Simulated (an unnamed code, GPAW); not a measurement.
# Cost against accuracy in the optics of MoSeS (model structure), part 2 of 2

How far do the settings move the optical read-outs of MoSeS (model structure)? The cell was made here by substitution or stacking, whether or not such a phase is known. The cell is first relaxed with the unnamed code.

GPAW 26.7.0; DFT, RPBE, plane-wave PAW (GPAW data sets), scalar-relativistic, RPA, optical limit.

So far. Step 3 (Ground state): There is a gap, 1.58 eV on this mesh (points off the mesh can give less), so no carriers' term is needed. Step 6 (Broadening, 0.5 eV): The static polarisability goes from 6.64 to 6.50 Å and the strongest peak, at 2.90 eV before, now lies at 3.52 eV (another peak of like height takes the lead).

### 7. Fewer bands

Transitions reach only as high as the empty bands summed, and the bands left out also lower the static response.

df.py reads:

```python
from gpaw.response.df import DielectricFunction

df = DielectricFunction('full.gpw', frequencies={'type': 'nonlinear', 'domega0': 0.03, 'omega2': 8},
                        ecut=80,
                        eta=0.2,
                        nbands=24,
                        truncation='2D',
                        txt='df.txt')
for direction in ['x']:
    df.get_polarizability(xc='RPA', direction=direction, filename=f'df_{direction}.csv')
```

Command:

```
$ OMP_NUM_THREADS=1 python df.py
```

Numbers of over 12 decimals in the logs are rounded to 6 here.

The program printed:

```text
Using integrator: PointIntegrator
NonLinearFrequencyDescriptor(from 0.000 to 72.254 eV, 509 points)
Nonperiodic BCs:  [False False  True]
Using integrator: PointIntegrator
NonLinearFrequencyDescriptor(from 0.000 to 72.254 eV, 509 points)
Nonperiodic BCs:  [False False  True]

Calculating chi0 body with:
    Ground state adapter containing:
    Number of spins: 1
    Number of kpoints: 576
    Number of irreducible kpoints: 61
    Number of completely occupied states: 13
    Number of partially occupied states: 13

    Linear response parametrization:
    q_c: [0.0, 0.0, 0.0]
[...]
Calculating chi0 optical extensions with:
    Ground state adapter containing:
    Number of spins: 1
    Number of kpoints: 576
    Number of irreducible kpoints: 61
    Number of completely occupied states: 13
    Number of partially occupied states: 13

    Linear response parametrization:
    Number of frequency points: 509
    Planewave cutoff: 80.0
    Number of bands: 24
    Number of planewaves: 311
    Broadening (eta): 0.2
Integrating chi0 head and wings.

Symmetries of q_c:
    Direct symmetries (Uq -> q): 6
    Indirect symmetries (TUq -> q): 6
In total 12 allowed symmetries.

61 groups of equivalent kpoints. 89.409722% reduction.

Integral kind: spectral function wings
```

Numbers from this step:

```
static polarisability along x : 6.475 Å
strongest absorbance peak     : 2.904 eV
peak absorbance               : 16.99 %
```

The runs together. Absorbance of the free sheet against photon energy; read off at these points:

```
photon energy (eV)  base run (%)  fewer bands (%)
              0.00             0                0
              0.50        0.0513           0.0508
              1.00         0.292            0.289
              1.50          1.76             1.74
              2.00          4.40             4.34
              2.50          11.9             11.8
              2.90          17.0             17.0
              3.00          16.4             16.4
              3.50          15.1             15.1
              4.00          14.1             14.1
              4.50          12.0             12.0
              5.00          11.4             11.4
              5.50          11.2             11.3
              5.92          12.4                -
              6.00          12.3                -
              6.50          9.28                -
              7.00          8.13                -
              7.50          5.92                -
              8.00          5.39                -
              8.50          6.98                -
              9.00          7.52                -
              9.50          8.77                -
             10.00          11.3                -
             10.17          11.6                -
             10.50          11.0                -
             11.00          10.7                -
             11.50          10.4                -
             12.00          8.65                -
             12.50          8.85                -
             13.00          8.45                -
             13.50          6.95                -
             14.00          7.14                -
             14.50          6.37                -
```

The static polarisability goes from 6.64 to 6.48 Å and the strongest peak stays at 2.90 eV.

### 8. Another setting tried

In this try the input is made faulty on purpose, to show what that does.

df.py reads:

```python
from gpaw.response.df import DielectricFunction

df = DielectricFunction('full.gpw', frequencies={'type': 'nonlinear', 'domega0': 0.03, 'omega2': 8},
                        ecut=80,
                        eta=0.2,
                        nbands=46,
                        txt='df.txt')
for direction in ['z']:
    df.get_dielectric_function(xc='RPA', direction=direction, filename=f'df_{direction}.csv')
```

Command:

```
$ OMP_NUM_THREADS=1 python df.py
```

The program printed:

```text
Using integrator: PointIntegrator
NonLinearFrequencyDescriptor(from 0.000 to 84.484 eV, 525 points)
Nonperiodic BCs:  [False False  True]
Using integrator: PointIntegrator
NonLinearFrequencyDescriptor(from 0.000 to 84.484 eV, 525 points)
Nonperiodic BCs:  [False False  True]

Calculating chi0 body with:
    Ground state adapter containing:
    Number of spins: 1
    Number of kpoints: 576
    Number of irreducible kpoints: 61
    Number of completely occupied states: 13
    Number of partially occupied states: 13

    Linear response parametrization:
    q_c: [0.0, 0.0, 0.0]
    Number of frequency points: 525
    Planewave cutoff: 80.0
    Number of bands: 46
    Number of planewaves: 311
    Broadening (eta): 0.2

Integrating chi0 body.

Symmetries of q_c:
    Direct symmetries (Uq -> q): 6
    Indirect symmetries (TUq -> q): 6
In total 12 allowed symmetries.

61 groups of equivalent kpoints. 89.409722% reduction.

Integral kind: spectral function

Calculating chi0 optical extensions with:
    Ground state adapter containing:
    Number of spins: 1
    Number of kpoints: 576
    Number of irreducible kpoints: 61
    Number of completely occupied states: 13
    Number of partially occupied states: 13

    Linear response parametrization:
    Number of frequency points: 525
    Planewave cutoff: 80.0
    Number of bands: 46
    Number of planewaves: 311
    Broadening (eta): 0.2
Integrating chi0 head and wings.

Symmetries of q_c:
    Direct symmetries (Uq -> q): 6
    Indirect symmetries (TUq -> q): 6
In total 12 allowed symmetries.

61 groups of equivalent kpoints. 89.409722% reduction.

Integral kind: spectral function wings
```

The run finished. A setting was moved off its sound value on purpose, so it serves as a test and not as the result.

The fault put into the input: no Coulomb truncation for a sheet.

The base run's input doesn't have this fault.

### 9. Local-field cutoff, 20 eV

Local fields come from the short-wavelength part of the response; the cutoff sets how many plane waves describe it.

df.py reads:

```python
from gpaw.response.df import DielectricFunction

df = DielectricFunction('full.gpw', frequencies={'type': 'nonlinear', 'domega0': 0.03, 'omega2': 8},
                        ecut=20,
                        eta=0.2,
                        nbands=46,
                        truncation='2D',
                        txt='df.txt')
for direction in ['z']:
    df.get_polarizability(xc='RPA', direction=direction, filename=f'df_{direction}.csv')
```

Command:

```
$ OMP_NUM_THREADS=1 python df.py
```

The program printed:

```text
Using integrator: PointIntegrator
NonLinearFrequencyDescriptor(from 0.000 to 84.484 eV, 525 points)
Nonperiodic BCs:  [False False  True]
Using integrator: PointIntegrator
NonLinearFrequencyDescriptor(from 0.000 to 84.484 eV, 525 points)
Nonperiodic BCs:  [False False  True]

Calculating chi0 body with:
    Ground state adapter containing:
    Number of spins: 1
    Number of kpoints: 576
    Number of irreducible kpoints: 61
    Number of completely occupied states: 13
    Number of partially occupied states: 13

    Linear response parametrization:
    q_c: [0.0, 0.0, 0.0]
[...]
Calculating chi0 optical extensions with:
    Ground state adapter containing:
    Number of spins: 1
    Number of kpoints: 576
    Number of irreducible kpoints: 61
    Number of completely occupied states: 13
    Number of partially occupied states: 13

    Linear response parametrization:
    Number of frequency points: 525
    Planewave cutoff: 20.0
    Number of bands: 46
    Number of planewaves: 33
    Broadening (eta): 0.2
Integrating chi0 head and wings.

Symmetries of q_c:
    Direct symmetries (Uq -> q): 6
    Indirect symmetries (TUq -> q): 6
In total 12 allowed symmetries.

61 groups of equivalent kpoints. 89.409722% reduction.

Integral kind: spectral function wings
```

The local-field cutoff is low, so local fields may not be converged.

The runs together. Table of Im polarisability per area by photon energy; read off at these points:

```
photon energy (eV)  base run (Å)  local-field cutoff, 20 eV (Å)
               0.0             0                              0
               0.5        3.5e-4                         3.5e-4
               1.0        7.3e-4                         7.3e-4
               1.5       0.00120                        0.00122
               2.0       0.00202                        0.00208
               2.5       0.00490                        0.00501
               3.0       0.00948                        0.00997
               3.5        0.0122                         0.0130
               4.0        0.0171                         0.0188
               4.5        0.0201                         0.0204
               5.0        0.0205                         0.0201
               5.5        0.0329                         0.0324
               6.0        0.0439                         0.0433
               6.5        0.0527                         0.0524
               7.0        0.0560                         0.0566
               7.5        0.0649                         0.0647
               8.0        0.0774                         0.0793
               8.5         0.106                          0.105
               9.0        0.0872                         0.0838
               9.5        0.0830                         0.0813
              10.0         0.101                         0.0932
              10.5         0.103                         0.0964
              11.0         0.113                          0.107
              11.5         0.121                          0.114
              12.0         0.121                          0.114
              12.5         0.133                          0.123
              13.0         0.143                          0.129
              13.5         0.156                          0.141
              14.0         0.163                          0.151
              14.5         0.179                          0.168
```

### 10. Scissors of 1.5 eV

The gap is opened by hand; the transitions move up and the static response falls.

df.py reads:

```python
from gpaw.response.df import DielectricFunction

df = DielectricFunction('full.gpw', frequencies={'type': 'nonlinear', 'domega0': 0.03, 'omega2': 8},
                        ecut=80,
                        eta=0.2,
                        nbands=46,
                        truncation='2D',
                        eshift=1.5,
                        txt='df.txt')
for direction in ['x']:
    df.get_polarizability(xc='RPA', direction=direction, filename=f'df_{direction}.csv')
```

Command:

```
$ OMP_NUM_THREADS=1 python df.py
```

The program printed:

```text
Using integrator: PointIntegrator
NonLinearFrequencyDescriptor(from 0.000 to 84.484 eV, 525 points)
Nonperiodic BCs:  [False False  True]
Using integrator: PointIntegrator
NonLinearFrequencyDescriptor(from 0.000 to 84.484 eV, 525 points)
Nonperiodic BCs:  [False False  True]

Calculating chi0 body with:
    Ground state adapter containing:
    Number of spins: 1
    Number of kpoints: 576
    Number of irreducible kpoints: 61
    Number of completely occupied states: 13
    Number of partially occupied states: 13

    Linear response parametrization:
    q_c: [0.0, 0.0, 0.0]
[...]
Calculating chi0 optical extensions with:
    Ground state adapter containing:
    Number of spins: 1
    Number of kpoints: 576
    Number of irreducible kpoints: 61
    Number of completely occupied states: 13
    Number of partially occupied states: 13

    Linear response parametrization:
    Number of frequency points: 525
    Planewave cutoff: 80.0
    Number of bands: 46
    Number of planewaves: 311
    Broadening (eta): 0.2
Integrating chi0 head and wings.

Symmetries of q_c:
    Direct symmetries (Uq -> q): 6
    Indirect symmetries (TUq -> q): 6
In total 12 allowed symmetries.

61 groups of equivalent kpoints. 89.409722% reduction.

Integral kind: spectral function wings
```

Read-outs, printed or worked out from the files:

| Quantity | Value |
| --- | --- |
| static polarisability along x | 4.698 Å |
| strongest absorbance peak | 4.392 eV |
| peak absorbance | 23.74 % |

The runs together. Absorbance of the free sheet against photon energy; read off at these points:

```
photon energy (eV)  base run (%)  scissors of 1.5 eV (%)
              0.00             0                       0
              0.50        0.0513                  0.0127
              1.00         0.292                  0.0553
              1.50          1.76                   0.146
              2.00          4.40                   0.337
              2.50          11.9                   0.848
              2.90          17.0                    2.58
              3.00          16.4                    3.57
              3.50          15.1                    7.54
              4.00          14.1                    17.8
              4.38          12.3                    23.7
              4.50          12.0                    22.8
              5.00          11.4                    20.3
              5.50          11.2                    18.4
              5.92          12.4                    15.8
              6.00          12.3                    15.5
              6.50          9.28                    14.3
              7.00          8.13                    13.9
              7.50          5.92                    14.9
              8.00          5.39                    11.2
              8.50          6.98                    9.76
              9.00          7.52                    7.11
              9.50          8.77                    6.40
             10.00          11.3                    8.17
             10.17          11.6                    8.27
             10.50          11.0                    8.71
             11.00          10.7                    10.1
             11.50          10.4                    12.8
             11.63          10.0                    13.2
             12.00          8.65                    12.5
             12.50          8.85                    12.1
             13.00          8.45                    11.7
             13.50          6.95                    9.68
             14.00          7.14                    9.84
             14.50          6.37                    9.39
```

The static polarisability goes from 6.64 to 4.70 Å and the strongest peak goes from 2.90 to 4.39 eV.

### 11. The ladder

Missteps, static runs and runs along another axis are left out of this table.

The series side by side:

```
no.                       run  static polarisability along x (Å)  strongest absorbance peak (eV)
  1  dielectric function, RPA                              6.644                           2.900
  2        broadening, 0.5 eV                              6.495                           3.521
  3               fewer bands                              6.475                           2.904
  4        scissors of 1.5 eV                              4.698                           4.392
```

### 12. Summary of results

```yaml
static_polarisability_along_x: 6.64 Å
strongest_absorbance_peak: 2.90 eV
peak_absorbance: 17.0 %
```

In words: The static polarisability, missteps apart, moves most in “scissors of 1.5 eV” (-29 %), “fewer bands” (-3 %) and “broadening, 0.5 eV” (-2 %). In the base run the highest peak of the absorbance is 17.0 % of normally incident light, at 2.90 eV (E ∥ x, up to 15 eV). Across the runs of step 11 the static polarisability along x runs from 4.70 Å (scissors of 1.5 eV) to 6.64 Å (dielectric function, RPA). Excitons and phonon-assisted transitions are missing; RPBE gaps are as a rule too small, which pulls the onset down and the polarisability up. The sum runs over mesh points, so small or evenly spaced maxima can still be ripples of the mesh. GPAW gives the polarisability directly, with the Coulomb interaction cut off across the sheet. In this version of GPAW the matrix elements of the optical limit are incomplete, which can lower ε − 1 by up to a tenth where first-row anions or d states rule, and shift it by more in d metals.

[Machine, clock and banner lines and Python warnings are left out of the logs.]

[Logs are printed without paths, hosts, clocks, repeated set-up lines and the standing remarks that a program may print on its own settings, such as how far it seeks lower states.]

[Hosts, paths, dates, database ids (printed as entryN), source tags and the programs' standing remarks are cut or masked in the printed files.]
